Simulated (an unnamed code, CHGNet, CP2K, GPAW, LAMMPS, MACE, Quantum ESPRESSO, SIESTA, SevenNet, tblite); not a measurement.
# How far do other methods lie from plane waves? Glassy 62SiO2-21B2O3-8Na2O-8MgO (mol %) (80 atoms)

Aim: forces, pressure and gap of glassy 62SiO2-21B2O3-8Na2O-8MgO (mol %) (80 atoms) at one geometry, from other programs and methods, against plane-wave PBE.

Results are calculated, not measured.

## (1) The structure

The cell holds 80 atoms (15 Si, 10 B, 4 Na, 2 Mg and 49 O), with edges of 9.86, 9.86 and 9.86 Å. Recipe: 80 atoms (15 Si, 10 B, 4 Na, 2 Mg, 49 O) placed at random at 2.23 g/cm³, melted at 3000 K for 20 ps at fixed volume with the Buckingham and Coulomb pair potential of Guillot and Sator (Geochim. Cosmochim. Acta 71, 1249 (2007)) with the boron terms of Wang et al. (J. Non-Cryst. Solids 498, 294 (2018)). Quenched from 3000 K to 300 K at 50 K/ps and fixed volume, held 10 ps at zero pressure, then minimised at fixed cell. The density is 2.52 g/cm³.

## (2) The reference input

Quantum ESPRESSO 7.5: Kohn-Sham DFT, PBE, SSSP efficiency 1.3.0 pseudopotentials, plane waves. Its input, pw.in:

```
&control
  calculation = 'scf'
  pseudo_dir = './pseudo'
  outdir = './tmp'
  disk_io = 'none'
  tprnfor = .true.
  tstress = .true.
/
&system
  ibrav = 0
  nat = 80
  ntyp = 5
  ecutwfc = 60
  ecutrho = 480
  nosym = .true.
  occupations = 'smearing'
  smearing = 'fd'
  degauss = 0.003675
/
&electrons
  conv_thr = 4.0e-07
  electron_maxstep = 100
  mixing_beta = 0.4
  mixing_mode = 'plain'
  diagonalization = 'david'
/
ATOMIC_SPECIES
Si 28.085 Si.upf
B 10.810 B.upf
Na 22.990 Na.upf
Mg 24.305 Mg.upf
O 15.999 O.upf
CELL_PARAMETERS angstrom
9.86421 0.00000 0.00000
0.00000 9.86421 0.00000
0.00000 0.00000 9.86421
ATOMIC_POSITIONS crystal
Si 0.34378 0.03819 0.50832
Si 0.01744 0.04948 0.28871
Si 0.67708 0.32850 0.48430
Si 0.90288 0.65090 0.10724
[... 74 atom lines left out ...]
O 0.48364 0.00636 0.58803
O 0.59361 0.43448 0.13143
K_POINTS gamma
```

```console
$ OMP_NUM_THREADS=1 mpirun -np 4 pw.x -in pw.in > output.txt
```

It took 1.8 min on 4 MPI ranks of Arm Neoverse V2, shared host; peak memory 2.8 GiB.

It converged with an r.m.s. force component of 0.88 eV/Å and a pressure of 0.068 GPa.

Its highest filled and lowest empty levels lie 1.80 eV apart on its k-points.

## (3) The other programs

- CHGNet: machine-learned potential, published weights.
- CP2K 2026.2: Gaussian basis with GTH pseudopotentials and a plane-wave density; labels give functional, basis (MOLOPT sets; SR short-range, UZH the newer set with its own potentials), grid cutoff/relative cutoff and solver (OT: orbital transformation; TRS4, TC2, SIGN: linear-scaling purification with its sparsity filter), or its built-in tight binding.
- GPAW 26.7.0: PAW with atomic orbitals (LCAO), plane waves or a real-space grid of spacing h.
- MACE: machine-learned potential, published weights.
- Quantum ESPRESSO 7.5: plane waves; labels (QE) give functional, pseudopotential set and cutoffs of waves/density.
- SIESTA 5.4.2: numerical atomic orbitals, whose automatically made sets are far from complete, with PseudoDojo norm-conserving potentials that we converted to its format (checked against plane waves on the same files for H, C, O, Si, Ge and Ca alone); labels give functional, basis size, energy shift and mesh cutoff.
- SevenNet: machine-learned potential, published weights.
- tblite 0.8.0: extended tight binding, driven from Python.

All use the same cell and atoms, and the electronic-structure runs the same k-mesh.

## (4) Side by side

Differences are against the reference: forces as r.m.s. over components, share as that over the reference's r.m.s. force, slope as the fitted ratio of a run's forces to the reference's.

| run | Δ force, r.m.s. (meV/Å) | share (%) | slope | Δ pressure (GPa) | Δ gap (eV) | cores | CPU time | memory (GiB) |
| --- | --- | --- | --- | --- | --- | --- | --- | --- |
| reference | - | - | - | - | - | 4 | 7.4 min | 2.8 |
| CHGNet 0.3.0 potential | 248 | 28.1 | 0.795 | 0.570 | - | 1 | - | - |
| CP2K PBE, DZVP-MOLOPT-SR, 1200/50 Ry, OT DIIS | 144 | 16.4 | 1.063 | 0.728 | -0.270 | 2 | - | - |
| CP2K PBE, DZVP-MOLOPT-SR, 1200/50 Ry, TC2 filter 1e-06, SCF 1e-06 | 159 | 18.1 | 1.078 | 0.767 | - | 2 | - | - |
| CP2K PBE, DZVP-MOLOPT-SR, 420/50 Ry, OT DIIS (coarse) | 455 | 51.6 | 1.072 | 0.777 | -0.274 | 2 | - | - |
| GPAW PBE, LCAO dzp, h 0.18 Å | 286 | 32.5 | 1.112 | - | -0.259 | 1 | - | - |
| GPAW PBE, LCAO sz(dzp), h 0.18 Å (coarse) | 910 | 103 | 1.026 | - | -0.816 | 1 | - | - |
| GPAW revPBE, LCAO dzp, h 0.18 Å | 327 | 37.1 | 1.137 | - | -0.175 | 1 | - | - |
| MACE MP-0b3 medium potential | 210 | 23.9 | 0.845 | 0.364 | - | 1 | - | - |
| QE PBE, sssp-1.3.0-efficiency, 30/240 Ry (coarse) | 62.1 | 7.04 | 1.011 | -37.6 | -0.0564 | 2 | 2.5 min | 1 |
| SIESTA PBE, DZP, shift 0.01 Ry, mesh 500 Ry | 155 | 17.5 | 1.064 | 1.69 | -0.308 | 2 | - | - |
| SIESTA PBE, SZP, shift 0.01 Ry, mesh 500 Ry (coarse) | 494 | 56.0 | 1.189 | 8.09 | -0.444 | 2 | - | - |
| SIESTA PBE, TZP, shift 0.01 Ry, mesh 500 Ry | 107 | 12.1 | 1.049 | 0.625 | -0.276 | 4 | - | - |
| SevenNet 0 potential | 168 | 19.0 | 0.888 | 0.160 | - | 1 | - | - |
| tblite GFN1-xTB | 524 | 59.5 | 0.683 | 4.31 | - | 1 | - | - |

Rows marked coarse were listed beforehand as settings not expected to be converged; some can still land near the reference.

CPU time is summed over cores on shared hosts, so it is rough.

## (5) Findings

Forces lie from 7.0 % (QE PBE, sssp-1.3.0-efficiency, 30/240 Ry, coarse) to 103 % (GPAW PBE, LCAO sz(dzp), h 0.18 Å, coarse) of the reference's r.m.s. force of 0.88 eV/Å away from it. The PBE runs in local orbitals, coarse settings apart, differ by 12 % (SIESTA PBE, TZP, shift 0.01 Ry, mesh 500 Ry) to 32 % (GPAW PBE, LCAO dzp, h 0.18 Å); basis, grid and potentials can all enter. Tight binding differs by 59 % (tblite GFN1-xTB); it is another model, with fitted parameters of its own, and the xTB methods hold dispersion. Machine-learned potentials differ by 19 % (SevenNet 0 potential) to 28 % (CHGNet 0.3.0 potential); they were trained on other programs' data. Among those trained on PBE data the slope goes as low as 0.80, which softening far from their training structures can give, though the reference's k-sampling is untested too.

Rows with another functional or a dispersion term differ by 37 % (GPAW revPBE, LCAO dzp, h 0.18 Å), which mixes the change of model with differences of basis and potentials. Runs with settings chosen to be coarse differ by 7.0 % (QE PBE, sssp-1.3.0-efficiency, 30/240 Ry) to 103 % (GPAW PBE, LCAO sz(dzp), h 0.18 Å), their programs' other errors included. GPAW PBE, LCAO dzp, h 0.18 Å stiffens the forces by a factor of 1.11 while following their directions (correlation 0.964); the difference isn't even, but is largest on one element. From CP2K PBE, DZVP-MOLOPT-SR, 420/50 Ry, OT DIIS to the finer CP2K PBE, DZVP-MOLOPT-SR, 1200/50 Ry, TC2 filter 1e-06, SCF 1e-06 the share falls from 52 to 18 %. Pressures at PBE, coarse settings apart, lie +0.62 to +1.69 GPa from the reference's. Gaps at PBE, coarse settings apart, lie -0.31 to -0.26 eV from the reference's. A pressure off by over 25 GPa (QE PBE, sssp-1.3.0-efficiency, 30/240 Ry) is no usable stress for this cell.

Caveats: Periodic xTB results under one method name differ between programs and library versions. The potentials hold different valence shells: 424 electrons in the reference, 440 in CP2K with DZVP-MOLOPT-SR, 432 in GPAW and 440 in SIESTA; this bears on differences. The reference's pressure holds the uncorrected Pulay stress of its 60 Ry basis, so small pressure differences may be the reference's own error. Machine-learned potentials mimic data converged in k, so the reference's own k-point error enters their differences. The quench rate of 50 K/ps is many orders above laboratory rates, so the cell is likely richer in defects and strain than a real sample. The network of bonds at the start is that of the classical potential that made the cell, and needn't be the one that DFT or experiment would give. The reference's stress is far from hydrostatic: its diagonal is -1.8, -0.2, 2.2 GPa, compression counted positive. The electronic-structure runs sample only Γ, in a cell whose shortest periodic width is 10 Å. Where levels are smeared, the DFT runs use Fermi–Dirac occupations at 580 K (0.05 eV), and energies are free energies. The reference's cutoffs and mesh weren't converged further here.

[Logs are printed without paths, hosts, clocks, repeated set-up lines and the standing remarks that a program may print on its own settings, such as how far it seeks lower states.]

[Hosts, paths, dates, database ids (printed as entryN), source tags and the programs' standing remarks are cut or masked in the printed files.]

[Cells were taken only where this reference lay near another plane-wave run.]
